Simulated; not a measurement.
# The complex N_C-V_Si in SiC (F-43m) at charge −1, part 2 of 2

How does the lattice of SiC (F-43m) respond to N_C-V_Si at charge −1, and which states lie at the filling edge? The model is a cell of 64 host atoms with 1 site emptied and 1 N put on a site of the host.

Plane-wave PAW DFT, HSE06; relaxation and single points of a defect supercell at fixed charge in a uniform background.

So far: The structure; Geometry, HSE06.

**3. Single point on the relaxed structure**

Level of this step: plane-wave PAW DFT, HSE06; single point of a charged defect supercell on the structure relaxed with HSE06.

This run also reports how far each state near the gap is spread, and the spin density at the nuclei.

File qm1_M2.point/input.yaml:

```yaml
crystal:
  checkpoint: "../qm1_M2.relax_smeared.run"
  host: checkpoint
total_charge: -1
basis:
  ecutwfc: 420
  xc_grid: 2
hamiltonian:
  xc: hse06
kpoints:
  mp_grid: { grid: [1, 1, 1] }
magnetization:
  spin_polarized: true
  initial_magnetization: 2
  spin_locking: { lock_magnetization: hard }
scf:
  occupations: { method: fermi_dirac, width: 0.01 }
  max_iter: 80
output:
  forces: true
  eigenvalues: true
  charged_corrections:
    epsilon: 7.01
    static_epsilon: 10.34
    defect_position: [0.4375, 0.4375, 0.4375]
  eigenstates: { localisation: true }
  populations: true
  efg: {}
  write_density: true
  write_potential: true
  volumetric_format: npy
checkpoint:
  read: "../qm1_M2.relax_smeared.run"
  write: "../qm1_M2.point.run"
  compress: false
  write_wavefunctions: false
  write_every: 100000
```

Command:

```bash
> dft run input.yaml --threads 4 --pin off --max-ram 11304MiB --backend cpu --events-out ev --progress --plain --runs-dir out
```

Numbers of over 12 decimals in the logs are rounded to 6 here.

The log of the run:

```text
[...]
Warning: at least one further symmetry operation maps every atom of the structure, as the run holds it, onto an atom to within 1.23e-5 (fractional), and is not used: to satisfy it, and what else the atoms miss by up to 2.00e-5, twice [...]
crystal.checkpoint: the structure is that of <dir>, a `relax` run, at its step 6: its result, under hse06 at a charge of -1 e; 63 atoms read, 0 with a starting moment; crystal.structure_sha256 for this input is
[...]
Crystal: 63 atoms, lattice volume = 661.620 Å³
Basis set: ecut = 420 eV, 13037 PW (Γ), exchange–correlation on 120×120×120 points (8 copies of the dense FFT grid, shifted against one another)
Bands: 191, of which v1, the nominal top of the filled ones, is band 127 counted from 1 (126 counted from 0)
Symmetry: 1 space group operations
[...]
k-points: 1
[...]
Stability of the state it starts from, as read at its close in the collinear treatment: not read, because the functional holds exact exchange (a hybrid, or Hartree-Fock), whose exchange loop this test does not read (fock_operator); its run was given moments
[...]
Frozen-core exchange: fock
[...]
SCF iter   2: F=-27887.879188 eV  HF=-27887.879188 eV  |F-HF|=2.36e-9  |Δ(HF+E_count)|=   1.64e-9  Δρ=7.93e-7 (↑7.53e-7 ↓7.93e-7)  dr2=1.17e-9  dr2_m=3.11e-9  M=2.000 μB ∫|m|=2.287 μB  ethr=1.50e-12 (applied; sched 1.28e-12)  ⟨swp⟩=4.0  Hψ=706  notcnv=0  defer=16
SCF 1 converged in 2 iterations: F = -27887.879188 eV  dr2 = 1.17e-9
[...]
hybrid outer 1: dexx = +1.914e-10 eV, tail = 8.92e-9 eV
[...]
SCF iter   1: F=—  HF=-27887.879188 eV  |F-HF|=—  |Δ(HF+E_count)|=         —  Δρ=8.48e-7 (↑7.60e-7 ↓8.48e-7)  dr2=1.33e-9  dr2_m=3.40e-9  M=2.000 μB ∫|m|=2.287 μB  β_m=0.30  ethr=1.76e-11  ⟨swp⟩=13.0  Hψ=996  notcnv=0
[...]
SCF iter   3: F=-27887.879188 eV  HF=-27887.879188 eV  |F-HF|=2.87e-10  |Δ(HF+E_count)|=   2.59e-9  Δρ=1.12e-7 (↑1.12e-7 ↓1.02e-7)  dr2=3.74e-10  dr2_m=4.87e-11  M=2.000 μB ∫|m|=2.287 μB  ethr=1.67e-12 (applied; sched 1.00e-12)  ⟨swp⟩=5.5  Hψ=757  notcnv=0
SCF 2 converged in 3 iterations: F = -27887.879188 eV  dr2 = 3.74e-10
[...]
Magnetization: 2.0000 μB (128.0000 up, 126.0000 down)
Absolute magnetization: 2.2913 μB (∫|ρ↑−ρ↓|, with the PAW one-centre terms)
[...]
Per-site moments (μB) at R_I (Å): [(2.5431090319038175e-5, 0.776432), (-0.000328242, 0.776904), (-0.000328283, 0.776904), [... 60 left out ...]
Free energy (F): -27887.879188 eV
[...]
Internal energy: -27887.879188 eV  (E = F + TS)
E sigma→0 (E₀):  -27887.879188 eV
Fermi energy:    10.116634 (↑ 9.972202, ↓ 10.122345) eV
[...]
--- Forces (eV/Å), atoms counted from 1 ---
  atom   1  Si    -0.00002665     0.00045855    -0.00014525
  atom   2  Si     0.00054613     0.00000332     0.00015493
  [... 5 atoms left out ...]
  atom   8  N     -0.00070713    -0.00061120     0.00044250
  [... 3 atoms left out ...]
  atom  12  Si    -0.00079746    -0.00141501     0.00159835
  [... 1 atom left out ...]
  atom  14  C      0.00017432     0.00011848    -0.00105260
  atom  15  C      0.00073500     0.00013314    -0.00027890
  [... 3 atoms left out ...]
  atom  19  Si    -0.00153762    -0.00095984     0.00072650
  [... 1 atom left out ...]
  atom  21  C      0.00050064     0.00083096     0.00008474
  [... 9 atoms left out ...]
  atom  31  C     -0.00312557     0.00225977    -0.00251744
  [... 2 atoms left out ...]
  atom  34  Si    -0.00122256    -0.00057553     0.00147693
  [... 11 atoms left out ...]
  atom  46  C      0.00221929     0.00190035     0.00270754
  [... 6 atoms left out ...]
  atom  53  C      0.00199506    -0.00247562    -0.00180166
  [... 10 atoms left out ...]
  max |Σ_I F_I| component: 1.29e-5 eV/Å
--- PAW observables at the nuclei: V_zz in 10²¹ V/m², potentials from the cell's mean, atoms counted from 1 ---
  [... 14 lines on atoms farther from the defect left out ...]
  atom   8  N  V_zz =    -6.117447   η = 0.0001   by run symmetry: allowed
            electrostatic potential = -516.908700 V   contact ρ = 1409.105334 e/Å³   contact ρ_s (e/Å³): all electrons -0.058910, valence -0.056855
  [... 6 lines on atoms farther from the defect left out ...]
  atom  12  Si V_zz =    +1.729445   η = 0.4922   by run symmetry: allowed
[...]
atom  14  C  V_zz =    +0.346584   η = 0.1960   by run symmetry: allowed
[...]
atom  15  C  V_zz =    +0.346593   η = 0.1959   by run symmetry: allowed
[...]
atom  19  Si V_zz =    +1.728527   η = 0.4930   by run symmetry: allowed
[...]
atom  21  C  V_zz =    +0.346542   η = 0.1963   by run symmetry: allowed
[...]
atom  31  C  V_zz =    +2.227265   η = 0.0647   by run symmetry: allowed
[...]
atom  34  Si V_zz =    +1.729170   η = 0.4928   by run symmetry: allowed
[...]
atom  46  C  V_zz =    +2.228427   η = 0.0646   by run symmetry: allowed
[...]
atom  53  C  V_zz =    +2.229355   η = 0.0646   by run symmetry: allowed
[...]
--- Charged-cell corrections in eV (Makov–Payne, q = -1.000 e, ε = 7.010 of the electrons, 10.340 with the ions) ---
[...]
E_corr1          = +0.334430  (monopole, q²α_M/2εL)
  F Makov-Payne    = n/a  (the rows are of the electrons' constant alone; dft place-levels tells what screens the charge)
[...]
--- Band table (eV) ---
[...]
--- Löwdin populations: 63 sites ---
  site symbol       q [e]    m [muB]
     0     Si      2.9143    -0.0004
     1     Si      2.9115    -0.0011
  [... 5 atoms left out ...]
     7      N      5.9496    -0.0001
  [... 3 atoms left out ...]
    11     Si      2.8098    -0.0021
  [... 1 atom left out ...]
    13      C      5.0249     0.0028
    14      C      5.0249     0.0028
  [... 3 atoms left out ...]
    18     Si      2.8098    -0.0021
  [... 1 atom left out ...]
    20      C      5.0249     0.0028
  [... 9 atoms left out ...]
    30      C      4.9028     0.5928
  [... 2 atoms left out ...]
    33     Si      2.8098    -0.0021
  [... 11 atoms left out ...]
    45      C      4.9027     0.5930
  [... 6 atoms left out ...]
    52      C      4.9027     0.5932
  [... 10 atoms left out ...]
  spilling = 0.010627 (of n_electrons = 254.000000)
```

Run time: 92 s. Hardware: 4 threads of Arm Neoverse V2, shared host; peak memory 1.7 GiB.

From eigenstates.tsv, first k-point; energies on the run's zero. The participation number counts the atoms that a state is spread over, of 63; bands count from 0.

| spin | band | energy (eV) | occupation | participation | largest share on | share |
| --- | --- | --- | --- | --- | --- | --- |
| down | 120 | 7.503 | 1.00 | 28.6 | C53 | 0.09 |
| down | 121 | 7.542 | 1.00 | 31.9 | C47 | 0.05 |
| down | 122 | 8.395 | 1.00 | 44.7 | C60 | 0.04 |
| down | 123 | 8.395 | 1.00 | 44.7 | C61 | 0.04 |
| down | 124 | 8.425 | 1.00 | 44.4 | C31 | 0.04 |
| down | 125 | 9.326 | 1.00 | 11.0 | C31 | 0.16 |
| down | 126 | 10.919 | 0.00 | 57.7 | Si1 | 0.02 |
| down | 127 | 10.958 | 0.00 | 57.7 | Si4 | 0.02 |
| down | 128 | 10.958 | 0.00 | 57.7 | Si3 | 0.02 |
| down | 129 | 11.162 | 0.00 | 5.5 | C31 | 0.38 |
| down | 130 | 11.162 | 0.00 | 5.5 | C53 | 0.35 |
| up | 122 | 7.956 | 1.00 | 16.6 | N8 | 0.19 |
| up | 123 | 8.269 | 1.00 | 38.1 | C53 | 0.06 |
| up | 124 | 8.269 | 1.00 | 38.1 | C31 | 0.06 |
| up | 125 | 8.609 | 1.00 | 35.8 | N8 | 0.09 |
| up | 126 | 9.026 | 1.00 | 7.2 | C53 | 0.32 |
| up | 127 | 9.027 | 1.00 | 7.2 | C31 | 0.31 |
| up | 128 | 10.912 | 0.00 | 57.8 | Si1 | 0.02 |
| up | 129 | 10.945 | 0.00 | 57.6 | Si4 | 0.02 |
| up | 130 | 10.945 | 0.00 | 57.6 | Si3 | 0.02 |
| up | 131 | 13.653 | 0.00 | 46.1 | Si11 | 0.04 |
| up | 132 | 13.653 | 0.00 | 46.1 | Si20 | 0.04 |

Under HSE06 at the zone centre alone, the highest filled state is spin down, spread over 11 of 63 atoms, and the lowest empty one, 1.59 eV above it, is spin up, spread over 58 of 63 atoms.

Valence electrons by atom (Löwdin), nearest atoms first, with the excess over far atoms of the same element, which can also hold differences between inequivalent host sites (the log counts sites from 0):

| atom | distance from the centre (Å) | electrons | excess |
| --- | --- | --- | --- |
| N8 | 1.21 | 5.950 | - |
| Si12 | 2.34 | 2.810 | -0.105 |
| Si19 | 2.35 | 2.810 | -0.105 |
| Si34 | 2.35 | 2.810 | -0.105 |
| C31 | 2.54 | 4.903 | -0.120 |
| C46 | 2.54 | 4.903 | -0.120 |
| C53 | 2.54 | 4.903 | -0.120 |
| C14 | 3.19 | 5.025 | 0.002 |

The largest moments in the atoms' spheres: C53 0.31, C46 0.31, C31 0.31, C47 0.03, C55 0.03, C54 0.03 μB.

Isotropic hyperfine couplings from the contact spin densities (Fermi contact term with core polarisation, no dipolar part), the largest:

| atom | isotope | distance from the centre (Å) | contact spin density (e/Å³) | A (MHz) |
| --- | --- | --- | --- | --- |
| C31 | 13C | 2.54 | 0.677 | 56.4 |
| C46 | 13C | 2.54 | 0.677 | 56.4 |
| C53 | 13C | 2.54 | 0.677 | 56.4 |
| Si50 | 29Si | 3.20 | -0.210 | 13.8 |
| Si51 | 29Si | 3.20 | -0.210 | 13.8 |
| Si44 | 29Si | 3.20 | -0.210 | 13.8 |
| Si42 | 29Si | 3.20 | -0.210 | 13.8 |
| Si28 | 29Si | 3.20 | -0.210 | 13.8 |
| Si27 | 29Si | 3.20 | -0.210 | 13.8 |
| Si59 | 29Si | 3.89 | -0.198 | 13.0 |

Spin density in the ac plane at fractional y = 0.438, through the centre.

Ten even steps from '0' (-0.01 e/Å³) to '9' (0.20 e/Å³), each cell a mean:
```
000000000000000000000000
000000000000000000000000
000000000000000000000000
000000000000000000001000
000000000000000000000000
000000000000000000000000
000000000000000000000000
000000000000124300000000
000000000000149930000000
000000000000149940000000
000000000000024420000000
000000000000001110000000
000000000000000000000000
000000000000000000000000
000000000000000000000000
000000000000000000000000
000000000000000000000000
000000000000000000000000
000000000000000000000000
000000000000000000000000
000000000000000000000000
000000000000000000000000
000000000000000000000000
000000000000000000000000
```
Columns run along a (8.7 Å), rows up along c (8.7 Å).

Electrostatic potential energy in the ac plane at fractional y = 0.438, through the centre. With pseudopotentials it is smooth inside the atoms' cores, unlike the true potential.

Ten even steps from '_' (-28 eV) to '@' (15 eV), each cell a mean:
```
__--**%%@@@@@@@@%%##++..__--**%%@@@@@@@@%%##++..
++**##%%@@@@@@%%**++**++++**##%%@@@@@@%%**++**++
%%%%%%%%%%%%%%##==::++####%%%%%%%%%%%%##==::++##
@@@@@@%%%%##****++==**%%@@@@@@%%%%##**##++==**%%
@@@@@@%%**--::==**##%%@@@@@@@@%%**--::++####%%@@
@@@@@@%%++____::**%%@@@@@@@@@@%%++____::**%%@@@@
@@@@%%##++..__--**%%@@@@@@@@%%##++::__--##%%@@@@
@@%%##****++==**##@@@@@@@@@@##****++++**##%%@@@@
%%##==::++####%%%%@@@@@@@@@@##++**##%%%%%%%%%%%%
****++==**%%@@@@@@@@@@@@@@@@%%####%%@@@@@@%%####
::++**##%%@@@@@@@@@@@@@@@@@@@@@@@@@@@@@@@@%%**--
__::**%%@@@@@@@@@@@@@@@@@@@@@@@@@@@@@@@@@@%%++__
__--**%%@@@@@@@@@@@@@@@@@@@@@@@@@@@@@@@@%%##++..
++**##%%@@@@@@@@@@@@@@@@@@@@@@@@@@@@@@%%##****++
##%%%%%%%%%%%%%%##%%@@@@@@@@@@@@@@%%%%##==::++##
%%@@%%%%##********##@@@@@@@@@@%%##******++==**%%
@@@@%%%%**::..==**%%@@@@@@@@@@%%**--::==**##%%@@
@@@@%%##==____..**%%@@@@@@@@@@##==____::**%%@@@@
@@@@%%##++..__::**%%@@@@@@@@%%##++..__--##%%@@@@
@@%%##****++==**##%%@@@@@@%%**++**++++**%%%%@@@@
%%##==--**####%%%%%%%%%%%%##==::**##%%%%%%%%%%%%
****++==##%%%%%%%%%%####****++==##%%@@@@@@%%####
::==**##%%@@@@@@@@%%**--::++**##%%@@@@@@@@%%**--
__::**%%@@@@@@@@%%%%++____::**%%@@@@@@@@@@%%++__
```
Columns run along a (8.7 Å; values clipped at the 3rd and 97th percentile), rows up along c (8.7 Å).

Valence density in the ac plane at fractional y = 0.438, through the centre. It is the smooth field of the valence electrons, not physical close to the nuclei.

Values in e/Å³, 13 rows by 16 columns, each cell a mean:
```
0.3 0.2 0.1 0.1 0.2 0.5 0.8 0.7 0.3 0.2 0.1 0.1 0.2 0.5 0.8 0.7
0.2 0.1 0.1 0.2 0.5 1.0 1.2 0.6 0.2 0.1 0.1 0.2 0.5 1.0 1.2 0.7
0.1 0.1 0.2 0.3 0.5 0.8 0.6 0.3 0.1 0.1 0.2 0.3 0.5 0.8 0.6 0.3
0.1 0.3 0.6 0.6 0.3 0.3 0.2 0.1 0.1 0.3 0.7 0.7 0.3 0.3 0.2 0.1
0.4 0.9 1.2 0.7 0.3 0.1 0.1 0.1 0.2 0.6 1.0 0.8 0.3 0.1 0.1 0.1
0.6 0.9 0.8 0.4 0.1 0.1 0.0 0.0 0.1 0.3 0.4 0.3 0.1 0.1 0.2 0.3
0.3 0.4 0.2 0.1 0.1 0.1 0.1 0.0 0.0 0.1 0.1 0.1 0.1 0.3 0.5 0.5
0.3 0.2 0.1 0.1 0.3 0.6 0.5 0.1 0.0 0.0 0.1 0.1 0.3 0.8 1.1 0.8
0.2 0.1 0.1 0.2 0.6 1.1 0.7 0.2 0.1 0.1 0.1 0.2 0.6 1.0 0.9 0.4
0.1 0.2 0.4 0.4 0.4 0.5 0.3 0.1 0.1 0.2 0.4 0.4 0.4 0.5 0.3 0.1
0.2 0.6 1.0 0.7 0.3 0.2 0.1 0.1 0.3 0.7 1.0 0.7 0.3 0.2 0.1 0.1
0.5 1.1 1.1 0.5 0.2 0.1 0.1 0.2 0.5 1.1 1.0 0.5 0.2 0.1 0.1 0.2
0.4 0.6 0.4 0.2 0.1 0.1 0.3 0.3 0.4 0.6 0.4 0.2 0.1 0.1 0.3 0.3
```
Columns run along a (8.7 Å), rows up along c (8.7 Å).

From the caveats of place-levels on the HSE06 run of this state at the zone centre alone, each cut to its opening words:

- charge −1 (2 μB): its energy less the host's errs by more the larger the cell: their exchange is not summed between the same points
- charge −1 (2 μB): how wide its charge is, is not read beside other atoms or cores, and a band state would take no correction
- charge −1 (2 μB): its only k-point is the zone centre, where a defect's energies can be off by tenths of an eV or more
- charge −1 (2 μB): its alignment with the host at atomic sites is doubtful: the mean over the far sites moves by -0.0574 eV from their farther parts to their nearer, more than [...]
- charge −1 (2 μB): flagged: stability check not made

**4. What came out**

| Item | Value |
| --- | --- |
| charge | −1 |
| total moment | 2.00 μB, locked in the input |
| energy gained in the first finished relaxation of this state as set up | 3.62 eV, from the randomly displaced start |
| largest displacement from the ideal sites | 0.27 Å |
| atoms nearest to the centre | N 1.21, Si 2.34, Si 2.35, Si 2.35, C 2.54, C 2.54, C 2.54 Å |
| highest filled state at the first k-point | spin down, spread over 11 of 63 atoms |
| lowest empty state at the first k-point | 1.59 eV above it, spin up, spread over 58 of 63 atoms |
| largest contact hyperfine coupling | 56 MHz (13C, C31) |

At charge −1 the cell relaxes by 3.62 eV from its start (a figure that depends in part on that start) in its first finished relaxation; after the last one (HSE06) atoms stand up to 0.27 Å from the ideal sites; at the first k-point the highest filled state is spread over 11 of 63 atoms and the lowest empty one lies 1.59 eV above it. place-levels (HSE06) holds charge −1 at 2 μB. The energy fell by 3.621 eV from the randomly displaced start; against the sites as typed, N8 ends farthest off, by 0.27 Å, once the mean shift is taken out. Limits: sampling at the zone centre alone can move energies of charged and open-shell states by tenths of an eV or more in cells of this size; the images are only 8.7 Å apart.

[Logs are printed without paths, hosts, clocks, repeated set-up lines and the standing remarks that a program may print on its own settings, such as how far it seeks lower states.]

[Hosts, paths, dates, database ids (printed as entryN), source tags and the programs' standing remarks are cut or masked in the printed files.]

[A defect's name tells the site on which it was built; relaxed atoms can leave that site.]

[For some hosts the program warned that the k-mesh of the response run may be too coarse for force constants and the static dielectric constant; such warnings are not shown here.]
